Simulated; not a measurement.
# AlH3 (R-3c): Mn_Al, q = +1, part 2 of 2

Wanted: the geometry of Mn_Al at charge +1 in AlH3 (R-3c), and the states that it brings. We take a cell of 64 host atoms with 1 Al taken out and 1 Mn put in.

Plane-wave PAW DFT, LDA; relaxation and single points of a defect supercell at fixed charge in a uniform background.

So far: The starting structure; Relaxing the atoms, LDA.

In doubt: warnings of the run leave room for a lower electronic state (step 2), so energies may not be the lowest and differences between runs may mislead.

## Step 2: Relaxing the atoms, LDA (continued)

Level of this step: plane-wave PAW DFT, LDA; relaxation of all atoms of a defect supercell at fixed charge in a uniform background.

Relaxation path:

| step | energy less that of the first step (eV) | largest force component (eV/Å) |
| --- | --- | --- |
| 1 | 0.0000 | 1.2044 |
| 2 | -0.7935 | 0.4449 |
| 3 | -0.8363 | 0.1981 |
| 4 | -0.9366 | 0.1778 |
| 5 | -0.9720 | 0.1890 |
| 6 | -1.0440 | 0.4079 |
| 7 | -1.1405 | 0.4590 |
| 8 | -1.3634 | 0.7381 |
| 9 | -1.7220 | 0.6976 |
| 10 | -2.0168 | 0.3160 |
| 11 | -2.1720 | 0.5699 |
| 12 | -2.1673 | 0.3840 |
| 13 | -2.2544 | 0.0631 |
| 14 | -2.2638 | 0.0490 |
| 15 | -2.2665 | 0.0274 |
| 16 | -2.2629 | 0.0632 |
| 17 | -2.2678 | 0.0119 |

Relaxation steps 12, 16 were tried and not accepted.

The atoms that moved most (Å, from the sites as typed, ahead of the random displacement, the mean shift of all atoms taken out):

| atom | dx | dy | dz | length |
| --- | --- | --- | --- | --- |
| H48 | -0.420 | 0.778 | -0.375 | 0.960 |
| H23 | 0.493 | -0.014 | 0.393 | 0.631 |
| Mn58 | 0.420 | -0.297 | 0.156 | 0.537 |
| H43 | 0.081 | 0.490 | 0.053 | 0.500 |
| H56 | 0.283 | -0.339 | -0.105 | 0.454 |
| H38 | 0.015 | -0.228 | 0.218 | 0.316 |
| Al34 | 0.091 | -0.201 | -0.207 | 0.303 |
| H35 | -0.162 | -0.077 | 0.214 | 0.279 |

The largest force component ends at 0.0119 eV/Å, within the tolerance of 0.02 eV/Å. The energy fell by 2.27 eV, counted from the randomly displaced start.

Neighbours of Mn58 at the end:

| atom | distance (Å) |
| --- | --- |
| H23 | 1.560 |
| H13 | 1.567 |
| H43 | 1.573 |
| H28 | 1.593 |
| H38 | 1.601 |
| H48 | 1.603 |
| H56 | 1.613 |
| Al41 | 2.561 |

## Step 3: Single point on the relaxed structure

This run also reports how far each state near the gap is spread, and the spin density at the nuclei.

Contents of qp1_M1.point/input.yaml:

```yaml
crystal:
  checkpoint: "../qp1_M1.relax_smeared.run"
  host: checkpoint
total_charge: 1
basis:
  ecutwfc: 420
  xc_grid: 2
hamiltonian:
  xc: lda
kpoints:
  mp_grid: { grid: [1, 1, 1] }
magnetization:
  spin_polarized: true
  initial_magnetization: 1
  spin_locking: { lock_magnetization: hard }
scf:
  occupations: { method: fermi_dirac, width: 0.01 }
  max_iter: 60
output:
  forces: true
  eigenvalues: true
  charged_corrections:
    epsilon: [5.15, 5.15, 5.35]
    static_epsilon: [11.67, 11.67, 14.54]
    defect_position: [0.5, 0.5, 0.5]
  eigenstates: { localisation: true }
  populations: true
  efg: {}
  band_densities: [{ bands: [v1, v1] }, { bands: [c1, c1] }]
  write_density: true
  write_potential: true
  volumetric_format: npy
  elf: true
checkpoint:
  write: "../qp1_M1.point.run"
  compress: false
  write_wavefunctions: false
  write_every: 100000
```

Launch:

```bash
$ dft run input.yaml --threads 2 --pin off --max-ram 3768MiB --backend cpu --events-out ev --progress --plain --runs-dir out
```

Numbers of over 12 decimals in the logs are rounded to 6 here.

The log of the run:

```text
[...]
crystal.checkpoint: the structure is that of <dir>, a `relax` run, at its step 17: its result, under lda at a charge of 1 e; 64 atoms read, 1 with a starting moment; no density is read with it (checkpoint.read); crystal.structure_sha256 for this input is
[...]
Crystal: 64 atoms, lattice volume = 497.759 Å³
Basis set: ecut = 420 eV, 9777 PW (Γ), exchange–correlation on 128×128×128 points (8 copies of the dense FFT grid, shifted against one another)
Bands: 118, of which v1, the nominal top of the filled ones, is band 54 counted from 1 (53 counted from 0)
Symmetry: 1 space group operations
[...]
k-points: 1
[...]
Starting moments: Σ|m| = 1 μB on 1 of 64 sites
[...]
SCF iter   1: F=—  HF=-12296.332955 eV  |F-HF|=—  |Δ(HF+E_count)|=         —  Δρ=4.49e-2 (↑4.45e-2 ↓4.49e-2)  dr2=3.02e1  dr2_m=2.42e-1  M=1.000 μB ∫|m|=1.215 μB  β_m=0.30  ethr=3.10e-3  ⟨swp⟩=6.0  Hψ=1122  notcnv=0  defer=60
[...]
SCF iter  11: F=-12286.174531 eV  HF=-12286.174531 eV  |F-HF|=1.05e-9  |Δ(HF+E_count)|=  1.24e-10  Δρ=2.38e-7 (↑1.76e-7 ↓2.38e-7)  dr2=1.18e-9  dr2_m=8.55e-12  M=1.000 μB ∫|m|=1.329 μB  ethr=6.49e-12  ⟨swp⟩=14.0  Hψ=2149  notcnv=0
SCF 1 converged in 11 iterations: F = -12286.174531 eV  dr2 = 1.18e-9
[...]
SCF converged after 11 iterations
[...]
Magnetization: 1.0000 μB (54.0000 up, 53.0000 down)
Absolute magnetization: 1.3308 μB (∫|ρ↑−ρ↓|, with the PAW one-centre terms)
[...]
Per-site moments (μB) at R_I (Å): [(-0.000386888, 0.711120), (-6.893117835133195e-5, 0.700234), (0.000233231, 0.713270), [... 61 left out ...]
Free energy (F): -12286.174531 eV
[...]
Internal energy: -12286.174531 eV  (E = F + TS)
E sigma→0 (E₀):  -12286.174531 eV
Fermi energy:    3.363022 (↑ 3.496002, ↓ 3.363022) eV
[...]
--- Forces (eV/Å), atoms counted from 1 ---
  atom   1  Al    -0.00077606    -0.00190073    -0.00121876
  atom   2  Al    -0.00078915    -0.00882871    -0.00280978
  [... 10 atoms left out ...]
  atom  13  H      0.00110644    -0.00319540     0.00342469
  [... 7 atoms left out ...]
  atom  21  H      0.00141476    -0.00104469    -0.00001588
  [... 1 atom left out ...]
  atom  23  H     -0.00090108    -0.00106482     0.00264498
  [... 4 atoms left out ...]
  atom  28  H      0.00535363    -0.00312615    -0.00290866
  [... 9 atoms left out ...]
  atom  38  H      0.00423763     0.00394393    -0.00461710
  [... 2 atoms left out ...]
  atom  41  Al     0.00570746     0.00198680    -0.00264350
  [... 1 atom left out ...]
  atom  43  H      0.00135226    -0.00444915     0.00006461
  [... 4 atoms left out ...]
  atom  48  H     -0.00403095    -0.00040088     0.00087517
  [... 7 atoms left out ...]
  atom  56  H     -0.00221424    -0.00564065    -0.00268167
  [... 1 atom left out ...]
  atom  58  Mn    -0.00144083     0.01189109     0.00403098
  [... 6 atoms left out ...]
  max |Σ_I F_I| component: 8.45e-6 eV/Å
--- PAW observables at the nuclei: V_zz in 10²¹ V/m², potentials from the cell's mean, atoms counted from 1 ---
  [... 24 lines on atoms farther from the defect left out ...]
  atom  13  H  V_zz =    +1.552020   η = 0.1844   by run symmetry: allowed
            electrostatic potential = -38.349901 V   contact ρ = 2.843838 e/Å³   contact ρ_s (e/Å³): all electrons -0.044054, valence -0.044165
  [... 14 lines on atoms farther from the defect left out ...]
  atom  21  H  V_zz =    +1.199401   η = 0.3514   by run symmetry: allowed
[...]
atom  23  H  V_zz =    +1.180576   η = 0.0097   by run symmetry: allowed
[...]
atom  28  H  V_zz =    +1.398040   η = 0.1487   by run symmetry: allowed
[...]
atom  38  H  V_zz =    +1.217576   η = 0.3756   by run symmetry: allowed
[...]
atom  41  Al V_zz =    -1.750503   η = 0.7623   by run symmetry: allowed
[...]
atom  43  H  V_zz =    +0.857332   η = 0.5083   by run symmetry: allowed
[...]
atom  48  H  V_zz =    +0.881550   η = 0.5408   by run symmetry: allowed
[...]
atom  56  H  V_zz =    +1.218078   η = 0.1857   by run symmetry: allowed
[...]
atom  58  Mn V_zz =    +8.891042   η = 0.3081   by run symmetry: allowed
[...]
F Makov-Payne    = n/a  (the rows are of the electrons' constant alone; dft place-levels tells what screens the charge)
[...]
--- Band table (eV) ---
[...]
--- Löwdin populations: 64 sites ---
  site symbol       q [e]    m [muB]
     0     Al      2.3223    -0.0016
     1     Al      2.3218     0.0006
  [... 10 atoms left out ...]
    12      H      1.1329    -0.0084
  [... 7 atoms left out ...]
    20      H      1.1647    -0.0006
  [... 1 atom left out ...]
    22      H      1.0918    -0.0217
  [... 4 atoms left out ...]
    27      H      1.1337     0.0004
  [... 9 atoms left out ...]
    37      H      1.1290    -0.0077
  [... 2 atoms left out ...]
    40     Al      2.4383    -0.0089
  [... 1 atom left out ...]
    42      H      1.0795    -0.0087
  [... 4 atoms left out ...]
    47      H      1.0866    -0.0160
  [... 7 atoms left out ...]
    55      H      1.1172    -0.0104
  [... 1 atom left out ...]
    57     Mn     14.5444     1.0354
  [... 6 atoms left out ...]
  spilling = 0.008734 (of n_electrons = 107.000000)
--- Band densities, each state counted as filled ---
  window                                       electrons  max residual (eV)  cut levels
  bands: [v1, v1]                    1.000000 + 1.000000             1.1e-5           0
  bands: [c1, c1]                    1.000000 + 1.000000             5.3e-6           0
```

Wall time 17 s (2 threads of Arm Neoverse V2, shared host); peak memory 0.75 GiB; 33 s of CPU time.

In the SCF lines HF is the Harris–Foulkes energy and dr2 the Hartree energy of the density residual, in eV; the loop may stop once dr2 is under the threshold and the program's other checks hold. Hψ counts applications of the Hamiltonian.

States next to the filling edge at the first k-point, on the run's own zero (eigenstates.tsv). The participation number counts the atoms that a state is spread over, of 64; bands count from 0.

| spin | band | energy (eV) | occupation | participation | largest share on | share |
| --- | --- | --- | --- | --- | --- | --- |
| down | 47 | 1.042 | 1.00 | 26.5 | H60 | 0.09 |
| down | 48 | 1.340 | 1.00 | 27.4 | H53 | 0.08 |
| down | 49 | 1.431 | 1.00 | 31.4 | H44 | 0.09 |
| down | 50 | 1.496 | 1.00 | 27.8 | H7 | 0.08 |
| down | 51 | 1.551 | 1.00 | 28.8 | H36 | 0.07 |
| down | 52 | 3.065 | 1.00 | 2.9 | Mn58 | 0.58 |
| down | 53 | 3.661 | 0.00 | 2.8 | Mn58 | 0.59 |
| down | 54 | 4.445 | 0.00 | 39.9 | Mn58 | 0.08 |
| down | 55 | 4.825 | 0.00 | 13.5 | Mn58 | 0.23 |
| down | 56 | 5.156 | 0.00 | 12.7 | Mn58 | 0.25 |
| down | 57 | 5.402 | 0.00 | 16.0 | Mn58 | 0.21 |
| up | 48 | 1.287 | 1.00 | 25.5 | H53 | 0.09 |
| up | 49 | 1.388 | 1.00 | 29.0 | H44 | 0.09 |
| up | 50 | 1.481 | 1.00 | 27.0 | H7 | 0.09 |
| up | 51 | 1.531 | 1.00 | 30.3 | H36 | 0.06 |
| up | 52 | 2.540 | 1.00 | 3.2 | Mn58 | 0.55 |
| up | 53 | 2.607 | 1.00 | 2.7 | Mn58 | 0.60 |
| up | 54 | 4.385 | 0.00 | 41.4 | Mn58 | 0.07 |
| up | 55 | 4.640 | 0.00 | 13.8 | Mn58 | 0.23 |
| up | 56 | 4.936 | 0.00 | 9.2 | Mn58 | 0.30 |
| up | 57 | 5.201 | 0.00 | 11.3 | Mn58 | 0.26 |
| up | 58 | 5.435 | 0.00 | 48.0 | Al34 | 0.05 |

Under LDA at the zone centre alone, the highest filled state is spin down, spread over 3 of 64 atoms, and the lowest empty one, 0.60 eV above it, is spin down, spread over 3 of 64 atoms.

Löwdin populations of the atoms near the centre, and their excess over far atoms of the same element, which can also hold differences between inequivalent host sites (the log counts sites from 0):

| atom | distance from the centre (Å) | electrons | excess |
| --- | --- | --- | --- |
| Mn58 | 0.54 | 14.544 | - |
| H23 | 1.08 | 1.092 | -0.101 |
| H56 | 1.31 | 1.117 | -0.075 |
| H38 | 1.45 | 1.129 | -0.064 |
| H28 | 1.62 | 1.134 | -0.059 |
| H13 | 1.72 | 1.133 | -0.060 |
| H43 | 1.87 | 1.079 | -0.113 |
| H48 | 2.09 | 1.087 | -0.106 |

The largest moments in the atoms' spheres: Mn58 0.70, H39 0.02, H23 -0.01, H56 -0.01, H48 -0.01, H61 0.01 μB.

Isotropic hyperfine couplings from the contact spin densities (Fermi contact term with core polarisation, no dipolar part), the largest:

| atom | isotope | distance from the centre (Å) | contact spin density (e/Å³) | A (MHz) |
| --- | --- | --- | --- | --- |
| Mn58 | 55Mn | 0.54 | -0.487 | -79.8 |
| Al41 | 27Al | 3.04 | -0.259 | -44.7 |
| H23 | 1H | 1.08 | -0.0656 | -43.5 |
| H39 | 1H | 3.17 | 0.0644 | 42.7 |
| H48 | 1H | 2.09 | -0.0521 | -34.5 |
| Al42 | 27Al | 4.61 | -0.187 | -32.3 |
| H43 | 1H | 1.87 | -0.0476 | -31.5 |
| H56 | 1H | 1.31 | -0.0460 | -30.5 |
| H13 | 1H | 1.72 | -0.0441 | -29.2 |
| H28 | 1H | 1.62 | -0.0340 | -22.5 |

Spin density in the ac plane at fractional y = 0.500, through the centre, with atoms of H and Al and Mn within 0.45 Å of it.

Ten even steps from '0' (-0.09 × 1e-1 e/Å³) to '9' (9.58 × 1e-1 e/Å³), each cell a mean:
```
00000000000000000000000000
00000000000000000000000000
00000000000000000000000000
00000000000000000000000000
00000000000000000000000000
00000000000000000000000000
00000000000000000000000000
00000000000000000000000000
00000000000000000000000000
00000000000131000000000000
00000000000079100000000000
00000000000027300000000000
00000000000001100000000000
00000000000000000000000000
00000000000000000000000000
00000000000000000000000000
00000000000000000000000000
00000000000000000000000000
00000000000000000000000000
00000000000000000000000000
00000000000000000000000000
00000000000000000000000000
00000000000000000000000000
00000000000000000000000000
```
Columns run along a (9.2 Å), rows up along c (9.2 Å). Atoms in or near the plane, at fractional coordinates: H at (0.12, 0.29), H at (0.10, 0.80), Al at (0.00, 0.00), H at (0.36, 0.21), Al at (0.00, 0.50), H at (0.37, 0.70), H at (0.62, 0.34), H at (0.65, 0.79), Al at (0.50, 0.00), H at (0.90, 0.20), Mn at (0.54, 0.55), H at (0.88, 0.71).

Valence density in the ac plane at fractional y = 0.500, through the centre, with atoms of H and Al and Mn within 0.45 Å of it. It is the smooth field of the valence electrons, not physical close to the nuclei.

Ten steps, logarithmic in the rise over the least value, from '_' (0.0 e/Å³) to '@' (6.9 e/Å³), each cell a mean:
```
____..::::........::::::..____..::::....__....::::..
::..::::::....__......::::::::::::....________..::::
------::....__________....::------::..__________..::
--====--..______..________::--====--..__......____..
::==++==::____..::::..____..::==++==::....::--::....
..--====--..__..--==--::..__..--++++--....--====--..
....::--::..__..--++++==::..__..------::..::==++==::
............__..::==++==--::......::::......--====--
::..____________..--==++==--::..............::------
::::....________..::==**####++::....____....::::::::
..::::....______::--==**@@@@%%++::....__....::::..__
__..::::::..____..--==++%%@@@@##--::::......::::..__
____..::::..______..--==++##%%##==----::......::::..
::::::::::..________..::--==++++==----::..........::
::----::....__________..::----==--::::::....____....
::--==--::..__....________::--====::............__..
::--++++--......::::..____..::====--..__..::::::....
..::==++==::..::--==--..____..::--::..____::--==--::
....::----::....--====--..______......____..--++++--
::......::......::--==--::..______________..::======
::..____________..::----::::....__________....::----
::::....______....::::::::::::::::..______....::::::
..::::....____....::::..__..::::::::........::::..__
__..::::::......::::::..____..::--::::......::::..__
```
Columns run along a (9.2 Å), rows up along c (9.2 Å). Atoms in or near the plane, at fractional coordinates: H at (0.12, 0.29), H at (0.10, 0.80), Al at (0.00, 0.00), H at (0.36, 0.21), Al at (0.00, 0.50), H at (0.37, 0.70), H at (0.62, 0.34), H at (0.65, 0.79), Al at (0.50, 0.00), H at (0.90, 0.20), Mn at (0.54, 0.55), H at (0.88, 0.71).

Electrostatic potential energy in the ac plane at fractional y = 0.500, through the centre, with atoms of H and Al and Mn within 0.45 Å of it. With pseudopotentials it is smooth inside the atoms' cores, unlike the true potential.

Ten even steps from '_' (-18 eV) to '@' (8 eV), each cell a mean:
```
++--..++%%@@@@@@@@@@##--::++==..++%%@@@@@@@@@@##--::
......==##@@@@@@@@@@@@##--......==##@@@@@@@@@@@@##--
++--==**%%@@@@@@@@@@@@@@##++----++%%@@@@@@@@@@@@@@##
%%****##%%@@@@@@@@@@@@@@@@%%##****%%@@@@@@@@@@@@@@@@
%%++..**@@@@@@@@@@@@@@@@@@@@%%++__==@@@@@@@@%%@@@@@@
@@%%--==%%@@@@@@##++##@@@@@@@@%%::::##@@@@%%====%%@@
@@@@%%%%%%@@@@@@%%....##@@@@@@@@%%##%%@@@@@@++..++@@
@@@@@@@@@@@@@@@@@@**..++%%@@@@@@@@@@@@@@@@@@%%++**%%
##%%@@@@@@@@@@@@@@%%**====**%%@@@@@@@@@@@@%%##**++++
--**%%@@@@@@@@@@@@%%**____..==%%@@@@@@@@@@%%##--....
::::++%%@@@@@@@@@@%%**..______==%%@@@@@@@@%%##--..--
**--::**%%@@@@@@@@@@##--________**%%@@@@@@@@%%++..==
====..==%%@@@@@@@@@@%%##--______==%%%%@@@@@@@@##--::
......--##@@@@@@@@@@@@@@%%++----**%%%%%%@@@@@@@@##==
++==--++##@@@@@@@@@@@@@@@@%%##**##@@@@@@@@@@@@@@@@%%
%%##++##%%@@@@@@@@@@@@@@@@@@%%++**@@@@@@@@@@@@@@@@@@
@@##::::##@@@@@@%%%%@@@@@@@@@@**++%%@@@@@@@@%%%%@@@@
@@@@++..++@@@@@@##==##@@@@@@@@@@%%%%@@@@@@@@##++##@@
@@@@@@####@@@@@@%%----%%@@@@@@@@@@@@@@@@@@@@%%::::%%
@@@@@@@@@@@@@@@@@@##++##%%@@@@@@@@@@@@@@@@@@%%**==##
##@@@@@@@@@@@@@@%%##**++**##@@@@@@@@@@@@@@%%##**++++
--##%%@@@@@@@@@@%%##--....--**%%@@@@@@@@@@%%**--....
::::**%%@@@@@@@@%%##::..--::::**%%@@@@@@@@%%**::..--
**::--##@@@@@@@@@@%%==..++**::::##%%@@@@@@@@%%==..++
```
Columns run along a (9.2 Å; values clipped at the 3rd and 97th percentile), rows up along c (9.2 Å). Atoms in or near the plane, at fractional coordinates: H at (0.12, 0.29), H at (0.10, 0.80), Al at (0.00, 0.00), H at (0.36, 0.21), Al at (0.00, 0.50), H at (0.37, 0.70), H at (0.62, 0.34), H at (0.65, 0.79), Al at (0.50, 0.00), H at (0.90, 0.20), Mn at (0.54, 0.55), H at (0.88, 0.71).

From the caveats of place-levels on the LDA run of this state at the zone centre alone, each cut to its opening words:

- charge +1 (1 μB): how wide its charge is, is not read beside other atoms or cores, and a band state would take no correction
- charge +1 (1 μB): its only k-point is the zone centre, where a defect's energies can be off by tenths of an eV or more
- charge +1 (1 μB): its alignment with the host at atomic sites is doubtful: the mean over the far sites moves by -0.1205 eV from their farther parts to their nearer, more than [...]
- charge +1 (1 μB): flagged: stability check not made

## Step 4: What came out

```
charge                                                                 : +1
total moment                                                           : 1.00 μB, locked in the input
energy gained in the first finished relaxation of this state as set up : 2.27 eV, from the randomly displaced start
largest displacement from the ideal sites                              : 0.96 Å
neighbours of Mn58                                                     : H 1.56, H 1.57, H 1.57, H 1.59, H 1.60, H 1.60, H 1.61 Å
correction by place-levels, image charge and alignment (LDA)           : 0.36 eV
move of Mn58 off its site                                              : 0.54 Å
highest filled state at the first k-point                              : spin down, spread over 3 of 64 atoms
lowest empty state at the first k-point                                : 0.60 eV above it, spin down, spread over 3 of 64 atoms
largest moment in an atom's sphere                                     : 0.70 μB on Mn58
largest contact hyperfine coupling                                     : -80 MHz (55Mn, Mn58)
```

What this shows: At charge +1 the cell relaxes by 2.27 eV from its start (a figure that depends in part on that start) in its first finished relaxation; after the last one (LDA) atoms stand up to 0.96 Å from the ideal sites; at the first k-point the highest filled state is spread over 3 of 64 atoms and the lowest empty one lies 0.60 eV above it. place-levels (LDA) holds charge +1 at 1 μB (lowest) and 3 μB (0.38 eV over the lowest), and puts (+1/0) at 1.36 eV above the valence top, with a gap of 2.26 eV. The energy fell by 2.268 eV from the randomly displaced start; against the sites as typed, H48 ends farthest off, by 0.96 Å, once the mean shift is taken out. Fixed occupations did not converge here, and a width of 0.01 eV did. Limits: sampling at the zone centre alone can move energies of charged and open-shell states by tenths of an eV or more in cells of this size; the images are only 8.6 Å apart; LDA makes the gap too small and tends to spread out bound carriers.

[Logs are printed without paths, hosts, clocks, repeated set-up lines and the standing remarks that a program may print on its own settings, such as how far it seeks lower states.]

[Hosts, paths, dates, database ids (printed as entryN), source tags and the programs' standing remarks are cut or masked in the printed files.]

[A defect's name tells the site on which it was built; relaxed atoms can leave that site.]

[For some hosts the program warned that the k-mesh of the response run may be too coarse for force constants and the static dielectric constant; such warnings are not shown here.]
